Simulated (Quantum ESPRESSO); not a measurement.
# Simulated XPS, UPS and emission spectra of TiCo, part 10 of 15

Aim: the valence spectrum of TiCo from He I to hard X-rays, and which orbitals make each feature.

Quantum ESPRESSO 7.5; DFT, PBEsol, plane waves, ultrasoft GBRV pseudopotentials, scalar-relativistic (the session's first sound run).

So far. Step 6 (With LDA: self-consistent run): The run ends at a pressure of -15.46 GPa. Step 9 (With LDA: bands): Of the bands kept, 4 cross the Fermi level on this path, both spins counted.

### 11. Antiparallel moments: levels for the DOS

The levels for the density of states are solved on the fixed potential, without another SCF cycle.

nscf.in

```
&control
  calculation = 'nscf'
  prefix = 'pes'
  outdir = './tmp'
  pseudo_dir = './pp'
  verbosity = 'high'
/
&system
  ibrav = 0
  nat = 2
  ntyp = 2
  ecutwfc = 40.0
  ecutrho = 200.0
  occupations = 'smearing'
  nbnd = 24
  smearing = 'fd'
  degauss = 0.00367
  nspin = 2
  starting_magnetization(1) = 0.118
  starting_magnetization(2) = -0.083
/
&electrons
  conv_thr = 1.2e-08
  mixing_beta = 0.3
  electron_maxstep = 120
  diago_full_acc = .true.
/
ATOMIC_SPECIES
Co 58.9332 co_pbesol_v1.2.uspp.F.UPF
Ti 47.8670 ti_pbesol_v1.4.uspp.F.UPF
CELL_PARAMETERS angstrom
 2.986110990 0.000000000 0.000000000
 0.000000000 2.986110990 0.000000000
 0.000000000 0.000000000 2.986110990
ATOMIC_POSITIONS crystal
Co 0.500000000 0.500000000 0.500000000
Ti 0.000000000 0.000000000 0.000000000
K_POINTS automatic
20 20 20 0 0 0
```

Run with:

```
$ OMP_NUM_THREADS=1 mpirun -n 4 pw.x -nk 4 -in nscf.in > nscf.out
```

Output:

```text
[banner, memory and clock lines left out]
Program PWSCF v.7.5 starts

          URL

     Atomic positions and unit cell read from directory:
     ./tmp/pes.save/

     Message from routine setup:
     using ibrav=0 with symmetry is DISCOURAGED, use correct ibrav instead

     G-vector sticks info

     bravais-lattice index     =            0
     lattice parameter (alat)  =       5.6429  a.u.
     unit-cell volume          =     179.6861 (a.u.)^3
     number of atoms/cell      =            2
     number of atomic types    =            2
     number of electrons       =        29.00
     number of Kohn-Sham states=           24
     kinetic-energy cutoff     =      40.0000  Ry
     charge density cutoff     =     200.0000  Ry
     Exchange-correlation= SLA  PW   PSX  PSC
                           (   1   4  10   8   0   0   0)

     celldm(1)=   5.642932  celldm(2)=   0.000000  celldm(3)=   0.000000
     celldm(4)=   0.000000  celldm(5)=   0.000000  celldm(6)=   0.000000

     crystal axes: (cart. coord. in units of alat)
               a(1) = (   1.000000   0.000000   0.000000 )
               a(2) = (   0.000000   1.000000   0.000000 )
               a(3) = (   0.000000   0.000000   1.000000 )

     reciprocal axes: (cart. coord. in units 2 pi/alat)
               b(1) = (  1.000000  0.000000  0.000000 )
               b(2) = (  0.000000  1.000000  0.000000 )
               b(3) = (  0.000000  0.000000  1.000000 )

     PseudoPot. # 1 for Co read from file:
     ./pp/co_pbesol_v1.2.uspp.F.UPF
     Pseudo is Ultrasoft + core correction, Zval = 17.0
     Generated by new atomic code, or converted to UPF format
     Using radial grid of  863 points,  6 beta functions with:
                l(1) =   0
                l(2) =   0
                l(3) =   1
                l(4) =   1
                l(5) =   2
                l(6) =   2
     Q(r) pseudized with  8 coefficients,  rinner =    1.200   1.200   1.200
                                                       1.200   1.200

     PseudoPot. # 2 for Ti read from file:
     ./pp/ti_pbesol_v1.4.uspp.F.UPF
     Pseudo is Ultrasoft + core correction, Zval = 12.0
     Generated by new atomic code, or converted to UPF format
     Using radial grid of  851 points,  6 beta functions with:
                l(1) =   0
                l(2) =   0
                l(3) =   1
                l(4) =   1
                l(5) =   2
                l(6) =   2
     Q(r) pseudized with  6 coefficients,  rinner =    1.000   1.000   1.000
                                                       1.000   1.000

     atomic species   valence    mass     pseudopotential
     Co               17.00    58.93320     Co( 1.00)
     Ti               12.00    47.86700     Ti( 1.00)

     Starting magnetic structure
     atomic species   magnetization
     Co              0.118
     Ti             -0.083

     48 Sym. Ops., with inversion, found

                                    s                        frac. trans.

      isym =  1     identity

 cryst.   s( 1) = (     1          0          0      )
                  (     0          1          0      )
                  (     0          0          1      )

 cart.    s( 1) = (  1.0000000  0.0000000  0.0000000 )
                  (  0.0000000  1.0000000  0.0000000 )
                  (  0.0000000  0.0000000  1.0000000 )

      isym =  2     180 deg rotation - cart. axis [0,0,1]

 cryst.   s( 2) = (    -1          0          0      )
                  (     0         -1          0      )
                  (     0          0          1      )

 cart.    s( 2) = ( -1.0000000  0.0000000  0.0000000 )
                  (  0.0000000 -1.0000000  0.0000000 )
                  (  0.0000000  0.0000000  1.0000000 )

      isym =  3     180 deg rotation - cart. axis [0,1,0]

 cryst.   s( 3) = (    -1          0          0      )
                  (     0          1          0      )
                  (     0          0         -1      )

 cart.    s( 3) = ( -1.0000000  0.0000000  0.0000000 )
                  (  0.0000000  1.0000000  0.0000000 )
                  (  0.0000000  0.0000000 -1.0000000 )

      isym =  4     180 deg rotation - cart. axis [1,0,0]

 cryst.   s( 4) = (     1          0          0      )
                  (     0         -1          0      )
                  (     0          0         -1      )

 cart.    s( 4) = (  1.0000000  0.0000000  0.0000000 )
                  (  0.0000000 -1.0000000  0.0000000 )
                  (  0.0000000  0.0000000 -1.0000000 )

      isym =  5     180 deg rotation - cart. axis [1,1,0]

 cryst.   s( 5) = (     0          1          0      )
[...]
cart.    s( 5) = (  0.0000000  1.0000000  0.0000000 )
[...]
isym =  6     180 deg rotation - cart. axis [1,-1,0]

 cryst.   s( 6) = (     0         -1          0      )
[...]
cart.    s( 6) = (  0.0000000 -1.0000000  0.0000000 )
[...]
isym =  7      90 deg rotation - cart. axis [0,0,-1]

 cryst.   s( 7) = (     0         -1          0      )
[...]
cart.    s( 7) = (  0.0000000  1.0000000  0.0000000 )
[...]
isym =  8      90 deg rotation - cart. axis [0,0,1]

 cryst.   s( 8) = (     0          1          0      )
[...]
cart.    s( 8) = (  0.0000000 -1.0000000  0.0000000 )
[...]
isym =  9     180 deg rotation - cart. axis [1,0,1]

 cryst.   s( 9) = (     0          0          1      )
[...]
cart.    s( 9) = (  0.0000000  0.0000000  1.0000000 )
[...]
isym = 10     180 deg rotation - cart. axis [-1,0,1]

 cryst.   s(10) = (     0          0         -1      )
[...]
cart.    s(10) = (  0.0000000  0.0000000 -1.0000000 )
[...]
isym = 11      90 deg rotation - cart. axis [0,1,0]

 cryst.   s(11) = (     0          0         -1      )
[...]
cart.    s(11) = (  0.0000000  0.0000000  1.0000000 )
[...]
isym = 12      90 deg rotation - cart. axis [0,-1,0]

 cryst.   s(12) = (     0          0          1      )
[...]
cart.    s(12) = (  0.0000000  0.0000000 -1.0000000 )
[...]
isym = 13     180 deg rotation - cart. axis [0,1,1]

 cryst.   s(13) = (    -1          0          0      )
[...]
cart.    s(13) = ( -1.0000000  0.0000000  0.0000000 )
[...]
isym = 14     180 deg rotation - cart. axis [0,1,-1]

 cryst.   s(14) = (    -1          0          0      )
[...]
cart.    s(14) = ( -1.0000000  0.0000000  0.0000000 )
[...]
Dynamical RAM for          <psi|beta>:       0.01 MB

     Dynamical RAM for                 psi:       0.56 MB

     Dynamical RAM for                hpsi:       0.56 MB

     Dynamical RAM for                spsi:       0.56 MB

     Dynamical RAM for      wfcinit/wfcrot:       0.58 MB

     Dynamical RAM for           addusdens:       6.36 MB

     Check: negative core charge=   -0.000039
     Generating pointlists ...
     new r_m :   0.3572 (alat units)  2.0159 (a.u.) for type    1
     new r_m :   0.3572 (alat units)  2.0159 (a.u.) for type    2

     The potential is recalculated from file :
     ./tmp/pes.save/charge-density

     negative rho (up, down):  9.618E-04 9.389E-04
     Starting wfcs are   23 randomized atomic wfcs +    1 random wfcs

     Band Structure Calculation
     Davidson diagonalization with overlap

     Computing kpt #:     1  of   143 on this pool

     Computing kpt #:     2  of   143 on this pool

     Computing kpt #:     3  of   143 on this pool

     Computing kpt #:     4  of   143 on this pool

     Computing kpt #:     5  of   143 on this pool

     Computing kpt #:     6  of   143 on this pool

     Computing kpt #:     7  of   143 on this pool

     Computing kpt #:     8  of   143 on this pool

     Computing kpt #:     9  of   143 on this pool

     Computing kpt #:    10  of   143 on this pool

     Computing kpt #:    11  of   143 on this pool

     Computing kpt #:    12  of   143 on this pool

     Computing kpt #:    13  of   143 on this pool

     Computing kpt #:    14  of   143 on this pool

     Computing kpt #:    15  of   143 on this pool

     Computing kpt #:    16  of   143 on this pool

[...]
Computing kpt #:   136  of   143 on this pool

     Computing kpt #:   137  of   143 on this pool

     Computing kpt #:   138  of   143 on this pool

     Computing kpt #:   139  of   143 on this pool

     Computing kpt #:   140  of   143 on this pool

     Computing kpt #:   141  of   143 on this pool

     Computing kpt #:   142  of   143 on this pool

     Computing kpt #:   143  of   143 on this pool

     ethr =  4.14E-11,  avg # of iterations = 18.9

     End of band structure calculation

 ------ SPIN UP ------------

          k = 0.0000 0.0000 0.0000 (   751 PWs)   bands (ev):

   -79.0118 -42.4097 -42.4097 -42.4097 -40.4464 -16.6522 -16.6522 -16.6522
     8.6721  12.3036  12.3036  14.5184  14.5184  14.5184  16.9675  16.9675
    19.1319  19.1319  19.1319  25.2497  25.2497  25.2497  31.7598  31.7598

     occupation numbers
     1.0000   1.0000   1.0000   1.0000   1.0000   1.0000   1.0000   1.0000
     1.0000   1.0000   1.0000   1.0000   1.0000   1.0000   0.0000   0.0000
     0.0000   0.0000   0.0000   0.0000   0.0000   0.0000   0.0000   0.0000

          k = 0.0000 0.0000 0.0500 (   747 PWs)   bands (ev):

   -79.0118 -42.4105 -42.4096 -42.4096 -40.4453 -16.6598 -16.6516 -16.6516
     8.7219  12.3238  12.3260  14.5145  14.5145  14.5263  16.9449  16.9768
    19.0612  19.0612  19.1220  24.9974  25.3699  25.3699  31.7329  31.9299

     occupation numbers
     1.0000   1.0000   1.0000   1.0000   1.0000   1.0000   1.0000   1.0000
     1.0000   1.0000   1.0000   1.0000   1.0000   1.0000   0.0000   0.0000
     0.0000   0.0000   0.0000   0.0000   0.0000   0.0000   0.0000   0.0000

          k = 0.0000 0.0000 0.1000 (   759 PWs)   bands (ev):

   -79.0117 -42.4128 -42.4095 -42.4095 -40.4423 -16.6820 -16.6501 -16.6501
     8.8701  12.3838  12.3907  14.5034  14.5034  14.5494  16.8778  17.0011
    18.8669  18.8669  19.0930  24.3501  25.7126  25.7126  31.6529  32.2970

     occupation numbers
     1.0000   1.0000   1.0000   1.0000   1.0000   1.0000   1.0000   1.0000
[...]
k = 0.0000 0.0000 0.1500 (   759 PWs)   bands (ev):

[...]
occupation numbers
[...]
k = 0.0000 0.0000 0.2000 (   771 PWs)   bands (ev):

[...]
occupation numbers
[...]
k = 0.0000 0.0000 0.2500 (   767 PWs)   bands (ev):

[...]
occupation numbers
[...]
k = 0.0000 0.0000 0.3000 (   775 PWs)   bands (ev):

[...]
occupation numbers
[...]
k = 0.0000 0.0000 0.3500 (   784 PWs)   bands (ev):

[...]
occupation numbers
[...]
k = 0.0000 0.0000 0.4000 (   776 PWs)   bands (ev):

[...]
occupation numbers
[...]
k = 0.0000 0.0000 0.4500 (   780 PWs)   bands (ev):

[...]
occupation numbers
[...]
k = 0.0000 0.0000-0.5000 (   804 PWs)   bands (ev):

[...]
occupation numbers
[...]
k = 0.0000 0.0500 0.0500 (   748 PWs)   bands (ev):

[...]
occupation numbers
[...]
k = 0.0000 0.0500 0.1000 (   755 PWs)   bands (ev):

[...]
occupation numbers
[...]
k = 0.0000 0.0500 0.1500 (   762 PWs)   bands (ev):

[...]
occupation numbers
[...]
k = 0.0000 0.0500 0.2000 (   768 PWs)   bands (ev):

[...]
occupation numbers
[...]
k = 0.0000 0.0500 0.2500 (   764 PWs)   bands (ev):

[...]
occupation numbers
[...]
k = 0.0000 0.0500 0.3000 (   775 PWs)   bands (ev):

[...]
k = 0.0000 0.0500-0.5000 (   780 PWs)   bands (ev):

[...]
0.0000   0.0000   0.0000   0.000
[... cut ...]

[...]
k = 0.0500 0.2500-0.5000 (   774 PWs)   bands (ev):

[...]
k = 0.0500 0.3000-0.5000 (   776 PWs)   bands (ev):

[...]
k = 0.0500 0.3500-0.5000 (   772 PWs)   bands (ev):

[...]
k = 0.0500 0.4000-0.5000 (   768 PWs)   bands (ev):

[...]
k = 0.0500 0.4500-0.5000 (   774 PWs)   bands (ev):

[...]
k = 0.0500-0.5000-0.5000 (   768 PWs)   bands (ev):

[...]
k = 0.1000 0.1000-0.5000 (   764 PWs)   bands (ev):

[...]
k = 0.1000 0.1500 0.1500 (   768 PWs)   bands (ev):

[...]
k = 0.1000 0.1500 0.2000 (   769 PWs)   bands (ev):

[...]
occupation numbers
[...]
k = 0.1000 0.1500 0.2500 (   769 PWs)   bands (ev):

[...]
occupation numbers
[...]
k = 0.1000 0.1500 0.3000 (   768 PWs)   bands (ev):

[...]
occupation numbers
[...]
k = 0.1000 0.1500 0.3500 (   771 PWs)   bands (ev):

[...]
occupation numbers
[...]
k = 0.1000 0.1500 0.4000 (   768 PWs)   bands (ev):

[...]
occupation numbers
[...]
k = 0.1000 0.1500 0.4500 (   773 PWs)   bands (ev):

[...]
occupation numbers
[...]
k = 0.1000 0.1500-0.5000 (   772 PWs)   bands (ev):

[...]
12.5251  12.8975  14.3460  14.6058  15.0317  15.0435  16.4812  16.6804
    17.1617  18.3054  18.7965  20.2982  28.5284  29.8071  29.9951  31.3289

     occupation numbers
     1.0000   1.0000   1.0000   1.0000   1.0000   1.0000   1.0000   1.0000
     1.0000   1.0000   1.0000   1.0000   1.0000   1.0000   0.2460   0.0060
     0.0000   0.0000   0.0000   0.0000   0.0000   0.0000   0.0000   0.0000

          k = 0.1000 0.2000 0.2000 (   770 PWs)   bands (ev):

   -77.8853 -41.3470 -41.3362 -41.3298 -40.4489 -16.7931 -16.7809 -16.7052
    10.3212  13.4611  13.6075  14.7937  14.8884  15.3062  17.1808  17.4223
    17.5919  18.0376  18.8446  23.5310  24.9553  26.9670  32.6301  34.1522

     occupation numbers
     1.0000   1.0000   1.0000   1.0000
```

Run time: 18 s. Hardware: 4 MPI ranks of Arm Neoverse V1, shared host; 72 s of CPU time.

Numbers from this step:

```
Fermi energy : 16.43 eV
```

(Continued in part 11 of 15.)

[Logs are printed without paths, hosts, clocks, repeated set-up lines and the standing remarks that a program may print on its own settings, such as how far it seeks lower states.]

[Hosts, paths, dates, database ids (printed as entryN), source tags and the programs' standing remarks are cut or masked in the printed files.]

[Maps of the electrostatic potential energy from the unnamed code leave out the sawtooth potential of an applied field or a dipole correction, so their vacuum need not be flat; work functions include it.]

[Peak lists hold at most the 14 tallest peaks of each spectrum; further lines can be left out.]
